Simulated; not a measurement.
# Is AgClO4 (F-43m) stable when the ions move?, part 2 of 2

Wanted: self-consistent phonon frequencies, thermal pressure and a stability verdict for AgClO4.

DFT PBEsol, scalar-relativistic, plane waves, PAW.

So far. Step 2 (Probe on a coarse mesh): The start is under -4.0 GPa at this level and looks like an insulator or semiconductor on this mesh. Step 5 (Tight relaxation): The residual pressure is 0.0013 GPa, small enough for phonons. The relaxed cell has a = 7.180 Å (conventional setting).

The database entry behind the starting cell is an old determination (1930), so it need not match the best structure at ambient conditions.

**6. Self-consistent phonons**

Displacements are drawn from a Gaussian whose width depends on temperature, the forces on them update the Gaussian until it is self-consistent, and the free energy's curvature decides stability.

Input file input.yaml:

```yaml
crystal:
  lattice:
    - [0.0, 3.5901812353, 3.5901812353]
    - [3.5901812353, 0.0, 3.5901812353]
    - [3.5901812353, 3.5901812353, 0.0]
  atoms:
    - { symbol: Ag, position: [0.5, 0.5, 0.5] }
    - { symbol: Cl, position: [0.0, 0.0, 0.0] }
    - { symbol: O, position: [0.1173255042, 0.1173255042, 0.1173255042] }
    - { symbol: O, position: [0.6480234873, 0.1173255042, 0.1173255042] }
    - { symbol: O, position: [0.1173255042, 0.1173255042, 0.6480234873] }
    - { symbol: O, position: [0.1173255042, 0.6480234873, 0.1173255042] }
kpoints:
  mp_grid: { grid: [4, 4, 4] }
hamiltonian:
  xc: pbesol
scf:
  occupations: { method: fixed }
output:
  stress: true
  eigenvalues: true
phonons:
  method: fd
  dielectric: false
  supercell: [2, 2, 2]
  temperatures: { t_max: 1000, t_step: 50 }
  qpath:
    path:
      - [[0.0, 0.0, 0.0], [0.5, 0.0, 0.5], [0.5, 0.25, 0.75], [0.375, 0.375, 0.75], [0.0, 0.0, 0.0], [0.5, 0.5, 0.5], [0.625, 0.25, 0.625], [0.5, 0.25, 0.75], [0.5, 0.5, 0.5], [0.375, 0.375, 0.75]]
      - [[0.625, 0.25, 0.625], [0.5, 0.0, 0.5]]
    npoints: 10
  self_consistent:
    temperatures: [0.0, 100.0, 300.0, 800.0]
    max_frames: 128
    max_frequency_error: 2.0
```

Command:

```sh
$ dft run input.yaml --threads 18 --pin off --max-ram 92160MiB --backend cuda --events-out ev --progress --plain --runs-dir out
```

Numbers of over 12 decimals in the logs are rounded to 6 here.

Log:

```text
[...]
Crystal: 48 atoms, lattice volume = 740.405 Å³
Basis set: ecut = 420 eV, 14331 PW (Γ), exchange–correlation on 144×144×144 points (8 copies of the dense FFT grid, shifted against one another)
Bands: 248, of which v1, the nominal top of the filled ones, is band 200 counted from 1 (199 counted from 0)
Symmetry: 192 space group operations
k-points: 3 of 8
[...]
SCF iter   1: F=—  HF=-86523.683773 eV  |F-HF|=—  |Δ(HF+E_count)|=         —  Δρ=6.58e-8  dr2=4.50e-11  ethr=1.00e-12  ⟨swp⟩=3.0  Hψ=1836  notcnv=0
[...]
SCF iter   2: F=-86523.683773 eV  HF=-86523.683773 eV  |F-HF|=1.46e-11  |Δ(HF+E_count)|=  1.46e-11  Δρ=2.10e-8  dr2=3.69e-12  ethr=1.00e-12  ⟨swp⟩=3.7  Hψ=1881  notcnv=0
SCF 1 converged in 2 iterations: F = -86523.683773 eV  dr2 = 3.69e-12
[...]
Symmetry: 4 space group operations
k-points: 5 of 8
[...]
SCF iter   2: F=—  HF=-86523.679022 eV  |F-HF|=—  |Δ(HF+E_count)|=   1.41e-4  Δρ=9.51e-5  dr2=4.72e-5  ethr=4.50e-8  ⟨swp⟩=2.0  Hψ=1782  notcnv=0  defer=155
[...]
SCF iter  11: F=-86523.683546 eV  HF=-86523.683546 eV  |F-HF|=1.46e-11  |Δ(HF+E_count)|=  2.91e-11  Δρ=1.80e-8  dr2=2.73e-12  ethr=1.00e-12  ⟨swp⟩=5.6  Hψ=4919  notcnv=0
SCF 2 converged in 11 iterations: F = -86523.683546 eV  dr2 = 2.73e-12
[...]
SCF iter   1: F=—  HF=-86523.683805 eV  |F-HF|=—  |Δ(HF+E_count)|=         —  Δρ=1.03e-4  dr2=8.90e-5  ethr=5.50e-9  ⟨swp⟩=3.0  Hψ=4884  notcnv=0  defer=108
[...]
SCF 3 converged in 10 iterations: F = -86523.683775 eV  dr2 = 2.61e-12
[...]
584.27      578.84 ±  3.33      551.70 ±  6.93
           584.27      578.84 ±  3.33      551.70 ±  6.93
           602.18      591.57 ±  6.41      561.08 ± 10.48
           913.33      871.70 ±  8.63      693.89 ± 88.48
          1049.46     1028.35 ±  3.22      961.74 ± 13.59
          1049.46     1028.35 ±  3.22      961.74 ± 13.59
          1110.62     1075.70 ± 18.59     1005.63 ± 28.37
  at 800 K
    the largest error of a frequency is 0.64 times what was asked for; the fitted model misses 7.3 % of the forces, every mode counted alike and far frames for less, of frames that it was not fitted to; the frames count as 45.5 of this Gaussian
    softest of the free energy's second derivatives: -108.44 ± 10.04 cm⁻¹ at q 0.0000 0.0000 0.0000; ahead of this temperature's last population -109.70
    the free energy falls along one of these modes: the crystal does not stand in this phase at this temperature
    the ions' mean positions stand up to 0.0233 ± 0.0003 Å off those at rest (site 3 from 0, O)
    free energy -10816.807469 ± 0.004239 eV a cell, of which vibrations -1.346997; entropy 276.889 ± 0.541 J/(mol·K) of cells
      by the supercell's own 141 modes alone, which lack the rigid motions: not to be laid beside figures on a mesh. There are none: the force constants hold no dipole–dipole term between the supercell's wave vectors
      the supercell's own free energy is the best Gaussian's, an upper bound on the crystal's, by how much is not told
    pressure 1.1770 ± 0.0661 GPa; at rest -0.0018, so that the ions' motion makes +1.1789
      stress (GPa, positive in compression): xx 1.1770 ± 0.0661, yy 1.1770 ± 0.0661, zz 1.1770 ± 0.0661, yz 0.0000 ± 0.0000, xz 0.0000 ± 0.0000, xy -0.0000 ± 0.0000
[...]
nothing is told beyond the Gaussian: 92.120 % of the sampling's steps took an ion over 7 of its spreads from its place (0.1 % are allowed): the fitted surface does not hold it there
    frequencies (cm⁻¹; below zero: imaginary; ±: error) of the harmonic crystal, of the Gaussian, of the free energy's second derivatives, each in its own ascending order
      q 0.0000 0.0000 0.0000
          -182.16       74.02 ±  0.70     -108.44 ± 10.04
          -182.16       74.02 ±  0.70     -108.44 ± 10.04
          -182.16       74.02 ±  0.70     -108.44 ± 10.04
           -65.79       80.22 ±  1.27       26.73 ± 48.19
           -65.79       80.22 ±  1.27       26.73 ± 48.19
           -65.79       80.22 ±  1.27       26.73 ± 48.19
           419.99      429.88 ±  1.64      393.44 ±  4.37
           419.99      429.88 ±  1.64      393.44 ±  4.37
           593.79      581.84 ±  3.09      560.07 ±  6.97
           593.79      581.84 ±  3.09      560.07 ±  6.97
           593.79      581.84 ±  3.09      560.07 ±  6.97
           931.05      882.76 ±  4.37      751.15 ± 19.23
          1046.09     1022.50 ±  2.57      955.14 ±  6.69
          1046.09     1022.50 ±  2.57      955.14 ±  6.69
          1046.09     1022.50 ±  2.57      955.14 ±  6.69
      q 0.0000 0.0000 0.5000, and 3 like it
          -181.31       48.35 ±  0.29     -108.41 ±  8.55
          -132.96       48.35 ±  0.29      -70.84 ± 11.20
          -132.96       51.73 ±  0.32      -70.84 ± 11.20
           -44.91       51.73 ±  0.32       17.53 ± 18.67
           -44.91       77.59 ±  0.69       17.53 ± 18.67
            38.54       80.21 ±  1.07       58.98 ±  9.47
            38.54      142.49 ±  0.72       78.08 ±  5.54
            38.84      142.49 ±  0.72       78.08 ±  5.54
           136.48      147.62 ±  1.33      130.82 ±  3.80
           417.99      430.69 ±  1.26      396.44 ±  3.59
           417.99      430.69 ±  1.26      396.44 ±  3.59
           587.07      577.68 ±  1.67      554.19 ±  3.31
           587.07      577.68 ±  1.67      554.19 ±  3.31
           602.76      589.29 ±  3.61      564.53 ±  5.10
           917.84      874.90 ±  1.66      726.24 ± 11.79
          1046.18     1017.83 ±  2.17      946.40 ±  7.03
          1046.18     1017.83 ±  2.17      946.40 ±  7.03
          1118.88     1080.27 ±  5.28     1016.98 ± 35.02
      q 0.0000 0.5000 0.5000, and 2 like it
[...]
94.30      140.57 ±  0.69      104.78 ±  4.23
            94.30      147.00 ±  1.16      104.78 ±  4.23
           122.50      147.00 ±  1.16      124.57 ±  5.69
           406.26      421.62 ±  1.73      390.89 ±  4.61
           431.89      440.38 ±  1.48      403.67 ± 10.75
           584.27      573.58 ±  1.75      550.41 ±  3.26
           584.27      573.58 ±  1.75      550.41 ±  3.26
           602.18      588.27 ±  2.45      562.28 ±  3.83
           913.33      875.25 ±  2.26      718.80 ± 21.13
          1049.46     1016.78 ±  3.36      947.20 ± 10.65
          1049.46     1016.78 ±  3.36      947.20 ± 10.65
          1110.62     1072.52 ±  2.71     1002.04 ±  7.15
```

Wall time 11 min (1 × NVIDIA GB200 with 18 threads of Arm Neoverse V2, shared host); peak memory 1.9 GiB.

This step gave:

- frames solved: 128
- pressure of the lattice at rest: -0.001822 GPa

100 K; each column in its own order of rank; one wavevector of each set of like ones; translations left out; no LO-TO term. Modes at 100K, by row, the first 40 of 51 rows:

```csv
q1,q2,q3,rank,harmonic (cm⁻¹),gaussian (cm⁻¹),gaussian error (cm⁻¹),hessian (cm⁻¹),hessian error (cm⁻¹),path integral (cm⁻¹),path integral error (cm⁻¹)
0,0,0,1,-182.2,41.8,3.5,-,-,-,-
0,0,0,2,-182.2,41.8,3.5,-,-,-,-
0,0,0,3,-182.2,41.8,3.5,-,-,-,-
0,0,0,4,-65.8,46.4,1.1,-,-,-,-
0,0,0,5,-65.8,46.4,1.1,-,-,-,-
0,0,0,6,-65.8,46.4,1.1,-,-,-,-
0,0,0,7,420,429.4,1.9,-,-,-,-
0,0,0,8,420,429.4,1.9,-,-,-,-
0,0,0,9,593.8,586.9,4.3,-,-,-,-
0,0,0,10,593.8,586.9,4.3,-,-,-,-
0,0,0,11,593.8,586.9,4.3,-,-,-,-
0,0,0,12,931.1,895.5,7.8,-,-,-,-
0,0,0,13,1046,1017,8,-,-,-,-
0,0,0,14,1046,1017,8,-,-,-,-
0,0,0,15,1046,1017,8,-,-,-,-
0,0,0.5,1,-181.3,16.5,1.1,-,-,-,-
0,0,0.5,2,-133,16.5,1.1,-,-,-,-
0,0,0.5,3,-133,33.9,1.2,-,-,-,-
0,0,0.5,4,-44.9,33.9,1.2,-,-,-,-
0,0,0.5,5,-44.9,43.9,1.7,-,-,-,-
0,0,0.5,6,38.5,66.2,2.7,-,-,-,-
0,0,0.5,7,38.5,123.5,2.5,-,-,-,-
0,0,0.5,8,38.8,123.5,2.5,-,-,-,-
0,0,0.5,9,136.5,133.5,2.1,-,-,-,-
0,0,0.5,10,418,427.9,1.8,-,-,-,-
0,0,0.5,11,418,427.9,1.8,-,-,-,-
0,0,0.5,12,587.1,578.7,1.5,-,-,-,-
0,0,0.5,13,587.1,578.7,1.5,-,-,-,-
0,0,0.5,14,602.8,590.9,2.7,-,-,-,-
0,0,0.5,15,917.8,875.2,2.7,-,-,-,-
0,0,0.5,16,1046,1022,2.8,-,-,-,-
0,0,0.5,17,1046,1022,2.8,-,-,-,-
0,0,0.5,18,1119,1089,3.8,-,-,-,-
0,0.5,0.5,1,-150.5,9.3,0.3,-,-,-,-
0,0.5,0.5,2,-150.5,9.3,0.3,-,-,-,-
0,0.5,0.5,3,-114.1,35.7,1.3,-,-,-,-
0,0.5,0.5,4,-51.8,47.1,2.2,-,-,-,-
0,0.5,0.5,5,-51.8,47.1,2.2,-,-,-,-
0,0.5,0.5,6,-45.8,120.8,3,-,-,-,-
0,0.5,0.5,7,94.3,124,3.8,-,-,-,-
```

300 K; each column in its own order of rank; one wavevector of each set of like ones; translations left out; no LO-TO term. Modes at 300K, by row, the first 40 of 51 rows:

```csv
q1,q2,q3,rank,harmonic (cm⁻¹),gaussian (cm⁻¹),gaussian error (cm⁻¹),hessian (cm⁻¹),hessian error (cm⁻¹),path integral (cm⁻¹),path integral error (cm⁻¹)
0,0,0,1,-182.2,56.6,1.2,-116.6,15.7,-,-
0,0,0,2,-182.2,56.6,1.2,-116.6,15.7,-,-
0,0,0,3,-182.2,56.6,1.2,-116.6,15.7,-,-
0,0,0,4,-65.8,58.7,1.8,-28.1,17.7,-,-
0,0,0,5,-65.8,58.7,1.8,-28.1,17.7,-,-
0,0,0,6,-65.8,58.7,1.8,-28.1,17.7,-,-
0,0,0,7,420,427.2,7,388.4,12.8,-,-
0,0,0,8,420,427.2,7,388.4,12.8,-,-
0,0,0,9,593.8,583,7.6,560.5,11,-,-
0,0,0,10,593.8,583,7.6,560.5,11,-,-
0,0,0,11,593.8,583,7.6,560.5,11,-,-
0,0,0,12,931.1,884.4,24.5,747.5,59.1,-,-
0,0,0,13,1046,1029,34.1,966.9,52.8,-,-
0,0,0,14,1046,1029,34.1,966.9,52.8,-,-
0,0,0,15,1046,1029,34.1,966.9,52.8,-,-
0,0,0.5,1,-181.3,29.6,0.8,-118.5,11.1,-,-
0,0,0.5,2,-133,29.6,0.8,-77.6,11.6,-,-
0,0,0.5,3,-133,39.9,1.5,-77.6,11.6,-,-
0,0,0.5,4,-44.9,39.9,1.5,-20,17.3,-,-
0,0,0.5,5,-44.9,56.9,1.6,-20,17.3,-,-
0,0,0.5,6,38.5,67.9,2.4,49.4,53.3,-,-
0,0,0.5,7,38.5,128.9,2.3,66.8,12.7,-,-
0,0,0.5,8,38.8,128.9,2.3,66.8,12.7,-,-
0,0,0.5,9,136.5,137.2,2.5,120.9,5.5,-,-
0,0,0.5,10,418,430.3,2.8,396.1,7.5,-,-
0,0,0.5,11,418,430.3,2.8,396.1,7.5,-,-
0,0,0.5,12,587.1,581.2,3,553.7,8.1,-,-
0,0,0.5,13,587.1,581.2,3,553.7,8.1,-,-
0,0,0.5,14,602.8,588.7,4.8,561.8,28,-,-
0,0,0.5,15,917.8,877.1,3.6,710.4,38.8,-,-
0,0,0.5,16,1046,1027,7.7,957.8,16.2,-,-
0,0,0.5,17,1046,1027,7.7,957.8,16.2,-,-
0,0,0.5,18,1119,1080,7.2,1021,111.9,-,-
0,0.5,0.5,1,-150.5,18.4,0.6,-97.7,10.9,-,-
0,0.5,0.5,2,-150.5,18.4,0.6,-97.7,10.9,-,-
0,0.5,0.5,3,-114.1,40.8,2.8,-33.7,59.8,-,-
0,0.5,0.5,4,-51.8,55.3,1,-15.7,20.7,-,-
0,0.5,0.5,5,-51.8,55.3,1,-15.7,20.7,-,-
0,0.5,0.5,6,-45.8,125.1,3.5,6.5,22.6,-,-
0,0.5,0.5,7,94.3,131.1,4.7,94.1,7.6,-,-
```

800 K; each column in its own order of rank; one wavevector of each set of like ones; translations left out; no LO-TO term. Modes at 800K, by row, the first 40 of 51 rows:

```csv
q1,q2,q3,rank,harmonic (cm⁻¹),gaussian (cm⁻¹),gaussian error (cm⁻¹),hessian (cm⁻¹),hessian error (cm⁻¹),path integral (cm⁻¹),path integral error (cm⁻¹)
0,0,0,1,-182.2,74,0.7,-108.4,10,-,-
0,0,0,2,-182.2,74,0.7,-108.4,10,-,-
0,0,0,3,-182.2,74,0.7,-108.4,10,-,-
0,0,0,4,-65.8,80.2,1.3,26.7,48.2,-,-
0,0,0,5,-65.8,80.2,1.3,26.7,48.2,-,-
0,0,0,6,-65.8,80.2,1.3,26.7,48.2,-,-
0,0,0,7,420,429.9,1.6,393.4,4.4,-,-
0,0,0,8,420,429.9,1.6,393.4,4.4,-,-
0,0,0,9,593.8,581.8,3.1,560.1,7,-,-
0,0,0,10,593.8,581.8,3.1,560.1,7,-,-
0,0,0,11,593.8,581.8,3.1,560.1,7,-,-
0,0,0,12,931.1,882.8,4.4,751.1,19.2,-,-
0,0,0,13,1046,1022,2.6,955.1,6.7,-,-
0,0,0,14,1046,1022,2.6,955.1,6.7,-,-
0,0,0,15,1046,1022,2.6,955.1,6.7,-,-
0,0,0.5,1,-181.3,48.4,0.3,-108.4,8.5,-,-
0,0,0.5,2,-133,48.4,0.3,-70.8,11.2,-,-
0,0,0.5,3,-133,51.7,0.3,-70.8,11.2,-,-
0,0,0.5,4,-44.9,51.7,0.3,17.5,18.7,-,-
0,0,0.5,5,-44.9,77.6,0.7,17.5,18.7,-,-
0,0,0.5,6,38.5,80.2,1.1,59,9.5,-,-
0,0,0.5,7,38.5,142.5,0.7,78.1,5.5,-,-
0,0,0.5,8,38.8,142.5,0.7,78.1,5.5,-,-
0,0,0.5,9,136.5,147.6,1.3,130.8,3.8,-,-
0,0,0.5,10,418,430.7,1.3,396.4,3.6,-,-
0,0,0.5,11,418,430.7,1.3,396.4,3.6,-,-
0,0,0.5,12,587.1,577.7,1.7,554.2,3.3,-,-
0,0,0.5,13,587.1,577.7,1.7,554.2,3.3,-,-
0,0,0.5,14,602.8,589.3,3.6,564.5,5.1,-,-
0,0,0.5,15,917.8,874.9,1.7,726.2,11.8,-,-
0,0,0.5,16,1046,1018,2.2,946.4,7,-,-
0,0,0.5,17,1046,1018,2.2,946.4,7,-,-
0,0,0.5,18,1119,1080,5.3,1017,35,-,-
0,0.5,0.5,1,-150.5,30.8,0.7,-89.5,8.6,-,-
0,0.5,0.5,2,-150.5,30.8,0.7,-89.5,8.6,-,-
0,0.5,0.5,3,-114.1,48.9,1.3,23.7,20.4,-,-
0,0.5,0.5,4,-51.8,72.2,0.4,23.7,20.4,-,-
0,0.5,0.5,5,-51.8,72.2,0.4,24.5,26.9,-,-
0,0.5,0.5,6,-45.8,139.2,1.6,35.6,47.9,-,-
0,0.5,0.5,7,94.3,140.6,0.7,104.8,4.2,-,-
```

By temperature, by row:

```csv
T (K),verdict,pressure (GPa),error (GPa),vibrational free energy (eV/cell),entropy (J/mol-cell/K),free energy beyond the Gaussian (eV/cell),"mean-square displacement of the first Ag, sum over three axes, rings (Å²)",rings doubtful
100,-,-0.2361,0.057,0.1481,100.7,-,-,-
300,unconfirmed,0.2092,0.083,-0.1481,175.4,-,-,-
800,unstable,1.177,0.066,-1.347,276.9,-,-,-
```

Table of lowest frequency on the supercell's wavevectors (translations apart) by temperature:

```csv
temperature (K),harmonic (cm⁻¹),gaussian (cm⁻¹),hessian (cm⁻¹)
100,-182,9.34,-
300,-182,18.4,-118
800,-182,30.8,-108
```

Free-energy Hessian at 800 K, interpolated by phonopy, no LO-TO term. Phonon branches along the path, in cm⁻¹:

```csv
point,branch 1,branch 2,branch 3,branch 4,branch 15,branch 16,branch 17,branch 18
Γ,-108,-108,-108,0,751,955,955,955
halfway,-97,-97,-71,24,732,954,954,983
X,-90,-90,24,24,719,947,947,1002
halfway,-80,-78,18,26,719,949,952,1000
W,-58,-57,-42,26,718,950,958,997
halfway,-80,-49,-29,23,719,947,959,998
K,-90,-47,-18,20,719,945,960,999
halfway,-99,-87,-67,11,732,947,958,991
Γ,-108,-108,-108,0,751,955,955,955
halfway,-108,-86,-86,18,737,951,951,988
L,-108,-71,-71,18,726,946,946,1017
halfway,-97,-61,-43,17,723,945,955,1008
U,-90,-47,-18,20,719,945,960,999
halfway,-80,-49,-29,23,719,947,959,998
W,-58,-57,-42,26,718,950,958,997
halfway,-92,-62,-33,18,722,946,957,1005
L,-108,-71,-71,18,726,946,946,1017
halfway,-97,-61,-43,17,723,945,955,1008
K,-90,-47,-18,20,719,945,960,999
jump to U,-90,-47,-18,20,719,945,960,999
halfway,-90,-78,22,24,719,946,951,1001
X,-90,-90,24,24,719,947,947,1002
```

The highest branch reaches 1017 cm⁻¹ on this path, at L. A branch goes imaginary (drawn negative), down to -108 cm⁻¹ at Γ, so the interpolated free-energy curvature is negative there.

**7. Results**

| Property | Result |
| --- | --- |
| 100 K | no verdict; softest mode - cm⁻¹ (harmonic -182); pressure -0.236 GPa |
| 300 K | unconfirmed; softest mode -118 cm⁻¹ (harmonic -182); pressure 0.209 GPa |
| 800 K | unstable; softest mode -108 cm⁻¹ (harmonic -182); pressure 1.18 GPa |

What this shows: At fixed cell AgClO4 is judged unconfirmed at 300 K and unstable at 800 K. No verdict was reached at 100 K. The harmonic crystal is unstable (lowest mode 182i cm⁻¹). No temperature that gave a result was judged stable. The free-energy curvature lies below the Gaussian's frequency because the cubic (bubble) term lowers it; of these two only the curvature can turn negative. The pressure column includes -0.0018 GPa of the lattice at rest on the supercell's coarser k-mesh; in the Gaussian the ions' motion adds +1.18 GPa at 800 K, from the supercell's own modes alone. The run ended at its frame limit. At 0 K no phonons came out: the self-consistent steps did not settle. At 100 K the free energy's curvature could not be formed, so only the Gaussian's frequencies stand and no verdict was given. At 100 and 300 K the errors stayed above their target. At 300 K the frequencies were still moving. The path-integral sampling failed its own checks at 100, 300 and 800 K, so those columns are empty. The cell is held fixed, the 48-atom supercell samples only its own wavevectors, and LO–TO splitting and linewidths are not included; the verdicts are statistical. The PAW files were made for PBE and are used here under another functional, for which the program regenerates the frozen cores. The cell of these runs is 12 % larger in volume than the database cell; frequencies and all that rests on them shift with it.

[Logs are printed without paths, hosts, clocks, repeated set-up lines and the standing remarks that a program may print on its own settings, such as how far it seeks lower states.]

[Hosts, paths, dates, database ids (printed as entryN), source tags and the programs' standing remarks are cut or masked in the printed files.]

[A step with changed settings may run another functional than the one named; its input shows which.]
